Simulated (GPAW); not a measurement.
# GaS: G0W0 on several meshes in GPAW

How does the mesh move the gap of GaS?

Program: GPAW 26.7.0. Level of theory: LDA and many-body steps on it, plane waves. Results are calculated unless marked as measured.

Most raw output is cut from this account.

### Step 1. The starting structure

The cell holds 4 atoms: 2 Ga and 2 S. Cell: a = 3.585 Å, b = 3.585 Å, c = 15.700 Å, α = 90.0°, β = 90.0°, γ = 120.0°. It derives from GaS. Vacuum lies along c.

Coordinates:

```xyz
4
Lattice="3.5850 0.0000 0.0000 -1.7925 3.1047 0.0000 0.0000 0.0000 15.7000" Properties=species:S:1:pos:R:3
Ga    1.7925    1.0349    6.6100
Ga    1.7925    1.0349    9.0900
S     0.0000    2.0698    5.5250
S     0.0000    2.0698   10.1750
```

### Step 2. Empty states on the mesh, 12×12×1 mesh, 293 bands

This step: GPAW 26.7.0; DFT, LDA, plane waves, PAW.

The sums over transitions need many empty states on a uniform mesh; this step solves for them.

File run.py:

```python
import json
import numpy as np
from gpaw.mpi import world
from gpaw import GPAW

calc = GPAW('gs.gpw').fixed_density(kpts={'size': (12, 12, 1), 'gamma': True},
    parallel={'domain': 1, 'band': 1},
    txt='nscf.txt')
calc.diagonalize_full_hamiltonian(nbands=293)
calc.write('full.gpw', mode='all')
res = {}
kpts = calc.get_ibz_k_points()
res['kpts'] = kpts
res['eigenvalues'] = [calc.get_eigenvalues(kpt=k) for k in range(len(kpts))]
res['n_electrons'] = calc.get_number_of_electrons()

if world.rank == 0:
    with open('result.json', 'w') as f:
        json.dump(res, f, default=lambda x: x.tolist())
```

The run is started by

```sh
mpirun -n 4 gpaw python run.py
```

Wall time 4 min (4 MPI ranks of Arm Neoverse V2, shared host); peak memory 5.6 GiB; 16 min of CPU time.

This step gave:

* gap: 2.431 eV
* k of the valence top: 0.1667, 0, 0
* k of the conduction bottom: 0.5, 0.5, 0
* least direct gap: 2.559 eV
* k points computed: 19
* lowest point of the top converged band, above the valence top: 76.0127 eV

On this mesh the gap is 2.431 eV.

### Step 3. 12×12×1

G0W0 replaces the xc potential by the self-energy, built once from these orbitals. Only a window of levels is corrected, while the sums run over the empty bands that the input names.

This step: G0W0 on LDA, plane waves, PAW.

File run.py:

```python
import json
import numpy as np
from gpaw.mpi import world
from gpaw.response.g0w0 import G0W0

gw = G0W0('full.gpw',
    filename='gw',
    kpts=[0, 3, 18],
    bands=(7, 11),
    ecut=48,
    nbands=131,
    truncation='2D',
    integrate_gamma='sphere',
    q0_correction=True,
    frequencies={'type': 'nonlinear', 'domega0': 0.15, 'omega2': 15.0},
    eta=0.1,
    nblocksmax=True)
gw.calculate()
res = {mode: {k: v for k, v in r.items() if k != 'sigma_eskwn'}
       for mode, r in gw.all_results.items()}

if world.rank == 0:
    with open('result.json', 'w') as f:
        json.dump(res, f, default=lambda x: x.tolist())
```

The run is started by

```sh
mpirun -n 4 gpaw python run.py
```

It took 5.7 min on 4 MPI ranks; peak memory 2.3 GiB.

Numbers from this step:

```yaml
g0w0_gap_on_the_points_computed: 3.881 eV
least_direct_g0w0_gap_on_the_computed_points: 4.510 eV
z_at_the_valence_top: 0.7649
z_at_the_conduction_bottom: 0.7894
starting_gap_on_the_mesh: 2.431 eV
k_of_the_valence_top: 0.1667, 0, 0
k_of_the_conduction_bottom: 0.5, 0.5, 0
```

The gap on the mesh goes from 2.43 eV to 3.88 eV, a correction of +1.45 eV.

### Step 4. Empty states on the mesh, 6×6×1 mesh, 141 bands

This step: DFT, LDA, plane waves, PAW.

File run.py:

```python
import json
import numpy as np
from gpaw.mpi import world
from gpaw import GPAW

calc = GPAW('gs.gpw').fixed_density(kpts={'size': (6, 6, 1), 'gamma': True},
    nbands=164,
    convergence={'bands': 141},
    update_fermi_level=True,
    txt='nscf.txt')
calc.write('full.gpw', mode='all')
res = {}
kpts = calc.get_ibz_k_points()
res['kpts'] = kpts
res['eigenvalues'] = [calc.get_eigenvalues(kpt=k) for k in range(len(kpts))]
res['n_electrons'] = calc.get_number_of_electrons()

if world.rank == 0:
    with open('result.json', 'w') as f:
        json.dump(res, f, default=lambda x: x.tolist())
```

The run is started by

```sh
mpirun -n 4 gpaw python run.py
```

It took 37 s on 4 MPI ranks; peak memory 0.93 GiB.

Numbers from this step:

| Item | Value |
| --- | --- |
| gap | 2.431 eV |
| k of the valence top | 0.1667, 0, 0 |
| k of the conduction bottom | 0.5, 0.5, 0 |
| least direct gap | 2.559 eV |
| k points computed | 7 |
| lowest point of the top converged band, above the valence top | 45.29 eV |

On this mesh the gap is 2.431 eV.

### Step 5. 6×6×1

This step: G0W0 on LDA, plane waves, PAW.

File run.py:

```python
import json
import numpy as np
from gpaw.mpi import world
from gpaw.response.g0w0 import G0W0

gw = G0W0('full.gpw',
    filename='gw',
    kpts=[0, 1, 6],
    bands=(7, 11),
    ecut=48,
    nbands=131,
    truncation='2D',
    integrate_gamma='sphere',
    q0_correction=True,
    frequencies={'type': 'nonlinear', 'domega0': 0.15, 'omega2': 15.0},
    eta=0.1,
    nblocksmax=True)
gw.calculate()
res = {mode: {k: v for k, v in r.items() if k != 'sigma_eskwn'}
       for mode, r in gw.all_results.items()}

if world.rank == 0:
    with open('result.json', 'w') as f:
        json.dump(res, f, default=lambda x: x.tolist())
```

The run is started by

```sh
mpirun -n 4 gpaw python run.py
```

The job ended after 42 s (4 MPI ranks; peak memory 1.3 GiB).

Numbers from this step:

```
G0W0 gap on the points computed              : 3.882 eV
least direct G0W0 gap on the computed points : 4.525 eV
Z at the valence top                         : 0.7666
Z at the conduction bottom                   : 0.7847
starting gap on the mesh                     : 2.431 eV
k of the valence top                         : 0.1667, 0, 0
k of the conduction bottom                   : 0.5, 0.5, 0
```

Against G0W0 in GPAW (12×12×1 mesh, 131 bands, screening to 48 eV, full frequency, Hilbert transform), the gap moves by +0.001 eV.

### Step 6. Side by side

Times are wall times on 4 MPI ranks of Arm Neoverse V2, shared host, good to a factor of about two.

```csv
run,mesh,bands,screening cutoff (eV),DFT gap (eV),gap on the mesh (eV),direct (eV),time
12×12×1,12×12×1,131,48,2.431,3.881,4.510,5.7 min
6×6×1,6×6×1,131,48,2.431,3.882,4.525,42 s
```

### Step 7. Results

| Item | Value |
| --- | --- |
| 12×12×1 | 3.881 eV |
| 6×6×1 | 3.882 eV |
| known limits | not at the basis limit; no spin-orbit coupling |

In words: 6×6×1: +0.001 eV against 12×12×1. Bands and cutoff are finite, so the gap is not at the basis limit. The miss can reach some tenths of an eV and take either sign; the mesh is an error of its own. These stock PAW sets were not made for GW; the filled d or f shell of Ga lies in the frozen core, which bears on start and correction. In the G0W0 runs levels were corrected at 3 k points alone, so a gap called «on the mesh» is the least over those, and an edge elsewhere would be missed. The many-body steps are scalar-relativistic: spin-orbit coupling is not in them.

[Paths, hosts, dates, memory and timing lines, banners, echoed tables and standing remarks are left out of the program output.]

[Logs are printed without paths, hosts, clocks, repeated set-up lines and the standing remarks that a program may print on its own settings, such as how far it seeks lower states.]

[Runs of the session that timed out or met a known fault of the program may be left out.]

[Hosts, paths, dates, database ids (printed as entryN), source tags and the programs' standing remarks are cut or masked in the printed files.]
